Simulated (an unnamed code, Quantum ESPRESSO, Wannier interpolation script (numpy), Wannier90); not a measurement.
# CaCd: intrinsic spin Hall effect, part 2 of 3

Aim: the intrinsic spin Hall conductivity of CaCd and its change with filling.

Quantum ESPRESSO and Wannier90; PBE, plane waves, spinors with spin–orbit coupling; Wannier interpolation.

So far. Step 2 (SCF on spinors): The run, held to time reversal, converged; its Fermi energy lies at 9.58 eV on this program's zero.

## Step 7: Check of the interpolation

Level of this step: PBE plane-wave DFT on spinors with spin-orbit coupling, PseudoDojo norm-conserving fully relativistic potentials; Wannier interpolation (Wannier90).

Before any sum the model is held against the path.

File w.win:

```
(the same file with)
geninterp = true
```

Command:

```
$ OMP_NUM_THREADS=1 postw90.x w > geninterp.out
```

Output:

```text
[excerpt: banners, tables of k-points and intermediate centres left out]
                                    SYSTEM
                                    ------
                              Lattice Vectors (Ang)
                    a_1     3.809260   0.000000   0.000000
                    a_2     0.000000   3.809260   0.000000
                    a_3     0.000000   0.000000   3.809260
                   Unit Cell Volume:      55.27414  (Ang^3)
                        Reciprocal-Space Vectors (Ang^-1)
                    b_1     1.649450   0.000000   0.000000
                    b_2     0.000000   1.649450   0.000000
                    b_3     0.000000   0.000000   1.649450
 *----------------------------------------------------------------------------*
 |   Site       Fractional Coordinate          Cartesian Coordinate (Ang)     |
 +----------------------------------------------------------------------------+
 | ca   1   0.00000   0.00000   0.00000   |    0.00000   0.00000   0.00000    |
 | cd   1   0.50000   0.50000   0.50000   |    1.90463   1.90463   1.90463    |
 *----------------------------------------------------------------------------*
 *-------------------------------- POSTW90 -----------------------------------*
 |  Number of Wannier Functions               :                36             |
 |  Number of electrons per state             :                 1             |
 |  Scissor shift applied to conduction bands :             0.000             |
 |  Number of valence bands                   :       not defined             |
 |  Fermi energy (eV)                         :             0.000             |
 |  Output verbosity (1=low, 5=high)          :                 1             |
 |  Timing Level (1=low, 5=high)              :                 1             |
[... cut ...]
 |  Global interpolation k-points defined     :                 F             |
 *----------------------------------------------------------------------------*
 *----------------------------------------------------------------------------*
 *------------------------Generic Band Interpolation--------------------------*
 |  Compute Properties at given k-points      :                 T             |
 |  Calculate band gradients                  :                 F             |
 |  Write data into a single file             :                 T             |
 *----------------------------------------------------------------------------*
 *---------------------------------- K-MESH ----------------------------------*
 +----------------------------------------------------------------------------+
 |                    Distance to Nearest-Neighbour Shells                    |
 |                    ------------------------------------                    |
 |          Shell             Distance (Ang^-1)          Multiplicity         |
 |          -----             -----------------          ------------         |
 +----------------------------------------------------------------------------+
 | The b-vectors are chosen automatically                                     |
 | The following shells are used:                       1                     |
 +----------------------------------------------------------------------------+
 |                        Shell   # Nearest-Neighbours                        |
 |                        -----   --------------------                        |
 |                          1               6                                 |
 +----------------------------------------------------------------------------+
 | Completeness relation is fully satisfied [Eq. (B1), PRB 56, 12847 (1997)]  |
 +----------------------------------------------------------------------------+
 |                  b_k Vectors (Ang^-1) and Weights (Ang^2)                  |
 |                  ----------------------------------------                  |
 |            No.         b_k(x)      b_k(y)      b_k(z)        w_b           |
 |            ---        --------------------------------     --------        |
 +----------------------------------------------------------------------------+
 |                           b_k Directions (Ang^-1)                          |
 |                           -----------------------                          |
 |            No.           x           y           z                         |
 |            ---        --------------------------------                     |
 +----------------------------------------------------------------------------+
 Reading restart information from file w.chk :
 written on   at 00:56:13 ... done
 *---------------------------------------------------------------------------*
 |                      Generic Band Interpolation routines                  |
 *---------------------------------------------------------------------------*
 |                                All done.                                  |
 *---------------------------------------------------------------------------*
 *===========================================================================*
 *===========================================================================*
 All done: postw90 exiting
```

Wannier model against the run's bands. The electronic bands at the labelled points (eV, zero at the Fermi level; # counts the bands kept):

```
  point     #1     #2     #3     #4     #5     #6    #7    #8
      Γ  -6.23  -6.23   1.53   1.53   1.53   1.53  4.28  4.28
halfway  -5.50  -5.50  -0.07  -0.07   1.66   1.66  2.81  2.81
      X  -3.88  -3.88  -2.65  -2.65   1.79   1.79  2.29  2.29
halfway  -3.50  -3.50  -1.83  -1.83   1.10   1.10  1.97  1.97
      M  -2.80  -2.80  -0.47  -0.47  -0.34  -0.34  1.22  1.22
halfway  -4.84  -4.84   0.28   0.28   0.45   0.45  2.33  2.33
      Γ  -6.23  -6.23   1.53   1.53   1.53   1.53  4.28  4.28
halfway  -4.25  -4.25   0.52   0.52   0.63   0.63  1.46  1.46
      R  -0.69  -0.69  -0.49  -0.49  -0.49  -0.49  0.05  0.05
halfway  -3.07  -3.07  -1.25  -1.25   0.70   0.70  2.53  2.53
      X  -3.88  -3.88  -2.65  -2.65   1.79   1.79  2.29  2.29
```

The same for DFT:

```
point     #1     #2     #3     #4     #5     #6    #7    #8
    Γ  -6.23  -6.23   1.53   1.53   1.53   1.53  4.07  4.07
    X  -3.88  -3.88  -2.65  -2.65   1.79   1.79  2.29  2.29
    M  -2.80  -2.80  -0.47  -0.47  -0.34  -0.34  1.22  1.22
    Γ  -6.23  -6.23   1.53   1.53   1.53   1.53  4.07  4.07
    R  -0.69  -0.69  -0.49  -0.49  -0.49  -0.49  0.05  0.05
    X  -3.88  -3.88  -2.65  -2.65   1.79   1.79  2.29  2.29
```

This step gave:

```yaml
miss_along_the_path_near_the_fermi_energy_r_m_s: 0.0288 eV
miss_along_the_path_near_the_fermi_energy_largest: 0.0853 eV
```

## Step 8: Interpolation on dense meshes

The spin Berry curvature peaks sharply where spin–orbit coupling splits states near the Fermi energy, so the sum is repeated on finer meshes, and a temperature smooths the occupation step.

A script takes Wannier90's subspace and gauge as they are, with no iterations of its own, and reads the exact spin matrices. Pairs of states closer than 0.02 eV are damped in the spin and orbital sums (the key broadening serves the optics alone). Meshes are rounded to multiples of the Wannier mesh, and the results are averaged over the point group, which imposes its zeros and equalities. 

File berry.in:

```
seed = w
model = wannier90
reduce_mesh = true
fermi_energy = 9.58128
temperature = 100
threads = 4
electrons = 14
meshes = 24 24 24  56 56 56  84 84 84
outer_window = 0.43 37.52
frozen_window = 0.43 12.58
broadening = 0.1
```

Command:

```
$ python berry.py berry.in
```

Output:

```text
Wannier interpolation of Berry-phase quantities

 bands 74, functions 36, k-points 64 (4 4 4), neighbours 6
 states in the outer window: 64 to 72; frozen: 16 to 22
 subspace: Omega_I = 35.1296 A^2 [...]; least singular value of the projections 1.41e-01; [...]; share on the trial orbitals 0.9690
 total spread 60.9923 A^2
   n      centre (A)                     spread (A^2)
   1    0.0000    0.0000    0.0000     2.8358
   2    0.0000    0.0000    0.0000     2.8358
   3    0.0000    0.0000    0.0000     2.9764
   4    0.0000    0.0000    0.0000     2.9764
   5    0.0000    0.0000    0.0000     2.9764
   6    0.0000    0.0000    0.0000     2.9764
[...]
sums are averaged over 96 operations of the point group (48 with time reversal)
 Fermi level of the model for 14 electrons at 100 K: 9.5560 eV (-25 meV from the typed one)
 model ready after 4 s

 anomalous Hall conductivity at the Fermi level (S/cm)
   mesh            T = 0: yz          zx          xy    |  T: yz          zx          xy       seconds   points summed
   24   24   24          0.0         0.0         0.0  |         0.0         0.0         0.0       8.8     13824
   56   56   56          0.0         0.0         0.0  |         0.0         0.0         0.0       4.7      7680
   84   84   84          0.0         0.0         0.0  |         0.0         0.0         0.0      11.1     18304
 mesh 24 24 24: spin Hall z:xy x:yz y:zx     104.0     104.0     104.0; orbital     890.7     890.7     890.7; Nernst   0.000   0.000   0.000
 mesh 56 56 56: spin Hall z:xy x:yz y:zx     115.8     115.8     115.8; orbital     880.8     880.8     880.8; Nernst   0.000   0.000   0.000
 mesh 84 84 84: spin Hall z:xy x:yz y:zx     108.4     108.4     108.4; orbital     884.1     884.1     884.1; Nernst   0.000   0.000   0.000
 largest part removed by the averaging on the shifted mesh 24 24 24 (noise of model and mesh): ahc 0, shc 10, ohc 124

 at the Fermi level, T = 100 K: states below 14.001, density of states 1.300 /eV a cell
[...]
plasma energies xx yy zz (eV):    6.052    6.052    6.052
[...]
spin Hall conductivity ((hbar/e) S/cm); rows current, columns field
   x         0.0        0.0        0.0
             0.0        0.0      108.4
             0.0     -108.4        0.0
   y         0.0        0.0     -108.4
             0.0        0.0        0.0
           108.4        0.0        0.0
   z         0.0      108.4        0.0
          -108.4        0.0        0.0
             0.0        0.0        0.0
 orbital (atom-centred) Hall conductivity ((hbar/e) S/cm); rows current, columns field
   x         0.0        0.0        0.0
             0.0        0.0      884.1
             0.0     -884.1        0.0
   y         0.0        0.0     -884.1
             0.0        0.0        0.0
           884.1        0.0        0.0
   z         0.0      884.1        0.0
          -884.1        0.0        0.0
             0.0        0.0        0.0
[...]
done after 28 s
```

It took 29 s on 4 threads; peak memory 0.36 GiB; 1.8 min of CPU time.

Counting electrons on the dense mesh moves the Fermi energy by -25 meV from the typed one; the mesh and smearing of the self-consistent run and the miss of the model all enter. All sums of the script use the moved value.

The model follows the run's bands within 1.5 eV of the Fermi energy to 29 meV r.m.s. and 85 meV at worst, inside the 50 and 400 meV that were set as limits.

On the meshes from coarse to fine the spin Hall component z:xy at 100 K reads 104, 116 and 108 (hbar/e) S/cm. The last step changes it by about 7 %.

T = 100 K, mesh [84, 84, 84]. Table of spin Hall conductivity, z:xy = x:yz = y:zx by shift of the Fermi energy, zero at the neutral filling:

shift of the Fermi energy (eV), spin Hall conductivity, z:xy = x:yz = y:zx ((hbar/e) S/cm) and a bar from the least value:
```
    -1.50         11 ####################
    -1.40         12 ####################
    -1.30         13 ####################
    -1.20         15 ####################
    -1.10         16 #####################
    -1.00         19 #####################
    -0.90         24 #####################
    -0.80         31 ######################
    -0.65         44 #######################
    -0.55         39 #######################
    -0.45       -149 #####
    -0.35       -199 
    -0.25         37 ######################
    -0.15         90 ############################
    -0.05        106 #############################
     0.00        108 #############################
     0.05        111 ##############################
     0.15        114 ##############################
     0.25        116 ##############################
     0.35        113 ##############################
     0.45        112 ##############################
     0.55        104 #############################
     0.65         82 ###########################
     0.80         48 ########################
     0.90         11 ####################
     1.00        -15 ##################
     1.10        -35 ################
     1.20        -44 ###############
     1.30        -55 ##############
     1.40        -59 #############
     1.50        -50 ##############
```

Lorentzian half width 0.1 eV; sound only where both levels lie in the frozen window. The interband conductivity, Re xx = Re yy = Re zz by photon energy:

photon energy (eV), interband conductivity, Re xx = Re yy = Re zz (S/cm) and a bar from the least value:
```
    0.000       1339 #######
    0.200       2572 ##########################
    0.400       2515 #########################
    0.600       1482 #########
    0.800       1106 ###
    1.000        949 #
    1.200        899 
    1.400        979 #
    1.600       1446 ########
    1.800       2200 ####################
    2.000       2750 #############################
    2.200       2841 ##############################
    2.400       2757 #############################
    2.600       2522 #########################
    2.800       2285 #####################
    3.000       2201 ####################
    3.200       2135 ###################
    3.400       2181 ####################
    3.600       2270 #####################
    3.800       2522 #########################
    4.000       2582 ##########################
    4.200       2572 ##########################
    4.400       2114 ###################
    4.600       1801 ##############
    4.800       1583 ###########
    5.000       1545 ##########
    5.200       1720 #############
    5.400       1891 ###############
    5.600       1862 ###############
    5.800       1870 ###############
    6.000       1755 #############
```

(Part 2 of 3 ends here.)

[Logs and program files are shortened in this print: banners, set-up blocks, solver, clock and traceback lines can be left out without a mark of their own.]

[Logs are printed without paths, hosts, clocks, repeated set-up lines and the standing remarks that a program may print on its own settings, such as how far it seeks lower states.]

[Hosts, paths, dates, database ids (printed as entryN), source tags and the programs' standing remarks are cut or masked in the printed files.]

[Where a cell is said to come from a database of computed structures, the database is the Materials Project.]

[Lattice constants of own cells that a recipe calls measured were typed without a cited source.]

[This study's Quantum ESPRESSO runs used version 7.5.]
